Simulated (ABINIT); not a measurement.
## Quasiparticle gap of SnS2 (Berndtite-2T) in ABINIT

How does a plane-wave GW calculation on SnS2 (Berndtite-2T) run from the first input to the gap?

Program: ABINIT 10.8.3. Level of theory: PBE and many-body steps on it, plane waves. Results are calculated unless marked as measured.

The database entry behind the starting cell differs from later determinations by our own check (c about 0.5 % short), so it need not match the best structure at ambient conditions.

**1. Set-up**

The structure is trigonal, space group P-3m1 (No. 164). The conventional cell has a = 3.639 Å, b = 3.639 Å, c = 5.868 Å, α = 90.00°, β = 90.00°, γ = 120.00°. Sn has 6 S at 2.56 Å nearest. Nearest to S lie 3 Sn at 2.56 Å. Farther neighbours and most contacts between anions are not listed.

The cell and positions come from the Crystallography Open Database and are kept as given unless a step says otherwise.

**2. Ground state**

This step: ABINIT 10.8.3; DFT, PBE, plane waves, norm-conserving pseudopotentials.

The ground-state density comes first.

Input file run.abi:

```
acell 3*1.0 Angstrom
rprim 
  3.639000000016 -0.000000000004 0.000000000000
  -1.819500000005 3.151466444388 0.000000000000
  0.000000000000 0.000000000000 5.868000000000
ntypat 2
znucl 50 16
natom 3
typat 1 2 2
xred 
  0.000000000000 0.000000000000 0.000000000000
  0.333333333333 0.666666666667 0.250000000000
  0.666666666667 0.333333333333 0.750000000000
pp_dirpath "pseudos"
pseudos "Sn.upf, S.upf"
ecut 38
ngkpt 6 6 4
nshiftk 1
shiftk 0 0 0
kptopt 1
chksymbreak 0
nband 22
occopt 1
tolvrs 1e-10
nstep 60
prtwf 0
optforces 0
optstress 0
indata_prefix "in"
outdata_prefix "out"
tmpdata_prefix "tmp"
```

The run is started by

```
$ OMP_NUM_THREADS=1 mpirun -n 8 abinit run.abi > log
```

Numbers of over 12 decimals in the logs are rounded to 6 here.

The program printed:

```text
.Version 10.8.3 of ABINIT. v10.8.2 released Aug 2026.

 Symmetries : space group P-3 m 1 (#164); Bravais hP (primitive hexag.)
================================================================================
 Values of the parameters that define the memory need of the present run
     intxc =       0    ionmov =       0      iscf =       7    lmnmax =       6
     lnmax =       6     mgfft =      64  mpssoang =       3    mqgrid =    3078
     natom =       3  nloc_mem =       1    nspden =       1   nspinor =       1
    nsppol =       1      nsym =      12    n1xccc =    2501    ntypat =       2
    occopt =       1   xclevel =       2
-    mband =          22        mffmem =           1         mkmem =           3
       mpw =        5137          nfft =      102400          nkpt =          24
================================================================================
  Rough estimation (10% accuracy) of disk space for files :
================================================================================

--------------------------------------------------------------------------------
------------- Echo of variables that govern the present computation ------------
--------------------------------------------------------------------------------
 -outvars: echo values of preprocessed input variables --------
            acell      1.8897261259E+00  1.8897261259E+00  1.8897261259E+00 Bohr

      chksymbreak           0
             ecut      3.80000000E+01 Hartree
-          fftalg         312

              ixc     -101130
              kpt      0.00000000E+00  0.00000000E+00  0.00000000E+00
                       1.66666667E-01  0.00000000E+00  0.00000000E+00
                       3.33333333E-01  0.00000000E+00  0.00000000E+00
                       5.00000000E-01  0.00000000E+00  0.00000000E+00
                       1.66666667E-01  1.66666667E-01  0.00000000E+00
                       3.33333333E-01  1.66666667E-01  0.00000000E+00
                       3.33333333E-01  3.33333333E-01  0.00000000E+00
                       0.00000000E+00  0.00000000E+00  2.50000000E-01
                       1.66666667E-01  0.00000000E+00  2.50000000E-01
   [... 13 further rows ...]
                       3.33333333E-01  1.66666667E-01  5.00000000E-01
                       3.33333333E-01  3.33333333E-01  5.00000000E-01
         kptrlatt        6    0    0      0    6    0      0    0    4
          kptrlen      4.12602802E+01
P           mkmem           3
            natom           3
            nband          22
            ngfft          40      40      64
             nkpt          24
            nstep          60
             nsym          12
           ntypat           2
              occ      2.000000  2.000000  2.000000  2.000000  2.000000  2.000000
                       2.000000  2.000000  2.000000  2.000000  2.000000  2.000000
                       2.000000  2.000000  2.000000  2.000000  2.000000  0.000000
                       0.000000  0.000000  0.000000  0.000000
        optforces           0
        optstress           0
            prtwf           0
            rprim      3.6390000000E+00 -4.0000000000E-12  0.0000000000E+00
[...]
spgroup         164

           tolvrs      1.00000000E-10

             xred      0.0000000000E+00  0.0000000000E+00  0.0000000000E+00
[...]
znucl       50.00000   16.00000

================================================================================

 chkinp: Checking input parameters for consistency.

================================================================================
== DATASET  1 ==================================================================
-   mpi_nproc: 8, omp_nthreads: 1 (-1 if OMP is not activated)

--- !DatasetInfo
iteration_state: {dtset: 1, }
dimensions: {natom: 3, nkpt: 24, mband: 22, nsppol: 1, nspinor: 1, nspden: 1, mpw: 5137, }
cutoff_energies: {ecut:  38.0, pawecutdg:  -1.0, }
electrons: {nelect:   3.40000000E+01, charge:   0.00000000E+00, occopt:   1.00000000E+00, tsmear:   1.00000000E-02, }

 Real(R)+Recip(G) space primitive vectors, cartesian coordinates (Bohr,Bohr^-1):
 R(1)=  6.8767134  0.0000000  0.0000000  G(1)=  0.1454183  0.0839573  0.0000000
 R(2)= -3.4383567  5.9554085  0.0000000  G(2)=  0.0000000  0.1679146  0.0000000
 R(3)=  0.0000000  0.0000000 11.0889129  G(3)=  0.0000000  0.0000000  0.0901802
 Unit cell volume ucvol=  4.5413131E+02 bohr^3
 Angles (23,13,12)=  9.00000000E+01  9.00000000E+01  1.20000000E+02 degrees

 getcut: wavevector=  0.0000  0.0000  0.0000  ngfft=  40  40  64
         ecut(hartree)=     38.000   => boxcut(ratio)=   2.07986

--- Pseudopotential description ------------------------------------------------
- Sn Generated using ONCVPSP code by D. R. Hamann
- 50.00000  22.00000  171031                  znucl, zion, pspdat
12 -101130 2 -1 1628                          pspcod,pspxc,lmax,lloc,mmax
     nproj     2     2     2
  pspatm : epsatm=   27.31087254
         --- l  ekb(1:nproj) -->
[...]
pspatm: atomic psp has been read  and splines computed

- S Generated using ONCVPSP code by D. R. Hamann
- 16.00000   6.00000  220131                  znucl, zion, pspdat
12 -101130 2 -1 1148                          pspcod,pspxc,lmax,lloc,mmax
     nproj     2     2     2
  pspatm : epsatm=    9.04179067
         --- l  ekb(1:nproj) -->
[...]
pspatm: atomic psp has been read  and splines computed

   1.54341143E+03                                ecore*ucvol(ha*bohr**3)
--------------------------------------------------------------------------------

_setup2: Arith. and geom. avg. npw (full set) are    5081.979    5081.955

================================================================================

--- !BeginCycle
iteration_state: {dtset: 1, }
solver: {iscf: 7, nstep: 60, nline: 4, wfoptalg: 0, }
tolerances: {tolvrs: 1.00E-10, }

     iter   Etot(hartree)      deltaE(h)  residm     vres2
 ETOT  1  -243.09559311111    -2.431E+02 3.135E-01 3.177E+02
 ETOT  2  -243.60106327769    -5.055E-01 2.625E-02 7.136E+01
 ETOT  3  -243.60848805331    -7.425E-03 1.358E-03 1.043E+00
 ETOT  4  -243.60855141526    -6.336E-05 9.479E-04 7.128E-02
 ETOT  5  -243.60855426352    -2.848E-06 2.441E-03 2.018E-02
 ETOT  6  -243.60855780929    -3.546E-06 7.757E-04 3.293E-03
 ETOT  7  -243.60855805948    -2.502E-07 1.059E-03 6.558E-05
 ETOT  8  -243.60855806143    -1.950E-09 2.027E-04 2.770E-05
 ETOT  9  -243.60855806284    -1.411E-09 2.233E-04 8.675E-08
 ETOT 10  -243.60855806286    -1.791E-11 5.654E-05 2.955E-09
 ETOT 11  -243.60855806287    -1.012E-11 4.035E-05 5.027E-11

 At SCF step   11       vres2   =  5.03E-11 < tolvrs=  1.00E-10 =>converged.

--- !ResultsGS
iteration_state: {dtset: 1, }
comment   : Summary of ground state results
lattice_vectors:
- [  6.8767134,  -0.0000000,   0.0000000, ]
- [ -3.4383567,   5.9554085,   0.0000000, ]
- [  0.0000000,   0.0000000,  11.0889129, ]
lattice_lengths: [   6.87671,    6.87671,   11.08891, ]
lattice_angles: [ 90.000,  90.000, 120.000, ] # degrees, (23, 13, 12)
lattice_volume:   4.5413131E+02
convergence: {deltae: -1.012E-11, res2:  5.027E-11, residm:  4.035E-05, diffor:  0.000E+00, }
etotal    :  -2.43608558E+02
entropy   :   0.00000000E+00
fermie    :   1.78658555E-01
cartesian_stress_tensor: null
pressure_GPa: null
xred      :
- [  0.0000E+00,   0.0000E+00,   0.0000E+00, Sn]
- [  3.3333E-01,   6.6667E-01,   2.5000E-01,  S]
- [  6.6667E-01,   3.3333E-01,   7.5000E-01,  S]
cartesian_forces: null
force_length_stats: {min: null, max: null, mean: null, }

 Integrated electronic density in atomic spheres:
 ------------------------------------------------
 Atom  Sphere_radius  Integrated_density
[...]
2        2.00000          3.88071447
    3        2.00000          3.88071447
================================================================================

 ----iterations are completed or convergence reached----

 Mean square residual over all n,k,spin=   19.239E-08; max=  40.351E-06
 reduced coordinates (array xred) for    3 atoms
       0.000000000000      0.000000000000      0.000000000000
       0.333333333333      0.666666666667      0.250000000000
       0.666666666667      0.333333333333      0.750000000000
 rms dE/dt=  0.0000E+00; max dE/dt=  0.0000E+00; dE/dt below (all hartree)
    1       0.000000000000      0.000000000000      0.000000000000
    2       0.000000000000      0.000000000000      0.000000000000
    3       0.000000000000      0.000000000000      0.000000000000

 cartesian coordinates (angstrom) at end:
    1      0.000000     0.000000     0.000000
    2      2e-12     2.100978     1.467000
    3      1.819500     1.050489     4.401000
 length scales=  1.889726125908  1.889726125908  1.889726125908 bohr
              =  1.000000000000  1.000000000000  1.000000000000 angstroms
 prteigrs : about to open file out_EIG
 Fermi (or HOMO) energy (hartree) =   0.17866   Average Vxc (hartree)=  -0.36254
 Eigenvalues (hartree) for nkpt=  24  k points:
 kpt#   1, nband= 22, wtk=  0.00694, kpt=  0.0000  0.0000  0.0000 (reduced coord)
  -4.56227   -2.93695   -2.93695   -2.93674   -0.59303   -0.59303   -0.59136   -0.59033
  -0.59033   -0.33160   -0.25474   -0.02983    0.15448    0.15448    0.16447    0.16447
   0.17866    0.25094    0.31295    0.37835    0.37835    0.50567
 prteigrs : prtvol=0 or 1, do not print more k-points.

--- !EnergyTerms
iteration_state     : {dtset: 1, }
comment             : Components of total free energy in Hartree
kinetic             :  8.49631879965579E+01
hartree             :  1.00382262261012E+02
xc                  : -3.33464999965452E+01
Ewald energy        : -1.11605022302957E+02
psp_core            :  3.39860163981790E+00
local_psp           : -2.84323258713377E+02
non_local_psp       : -3.07782894738021E+00
total_energy        : -2.43608558062872E+02
total_energy_eV     : -6.62892656627530E+03
band_energy         : -3.27414052658095E+01

== END DATASET(S) ==============================================================
================================================================================

 -outvars: echo values of variables after computation  --------
           etotal     -2.4360855806E+02
            nband          22
             nkpt          24
          spgroup         164
 [... the other variables as echoed above ...]

 Calculation completed.
```

Wall time 14 s (8 MPI ranks of AMD EPYC 7B13 (Zen 3), shared host); peak memory 0.71 GiB.

Numbers from this step:

```
total energy               : -6628.9266 eV
gap                        : 1.461 eV
k of the valence top       : 0, 0, 0
k of the conduction bottom : 0.5, 0, 0.25
least direct gap           : 1.946 eV
```

The gap is indirect, with the least direct gap 0.49 eV higher.

(Continued in part 2 of 3.)

[Paths, hosts, dates, memory and timing lines, banners, echoed tables and standing remarks are left out of the program output.]

[Logs are printed without paths, hosts, clocks, repeated set-up lines and the standing remarks that a program may print on its own settings, such as how far it seeks lower states.]

[Runs of the session that timed out or met a known fault of the program may be left out.]

[Hosts, paths, dates, database ids (printed as entryN), source tags and the programs' standing remarks are cut or masked in the printed files.]

[G0W0 gaps are taken among the corrected bands and points alone; a level outside them can change the order at an edge.]

[Where the unnamed code stands beside ABINIT at settings called matched, ABINIT's density can come from a denser mesh and the files from another edition; pairs whose starting gaps differed by over 0.03 eV were left out, so agreement reads better than it is.]
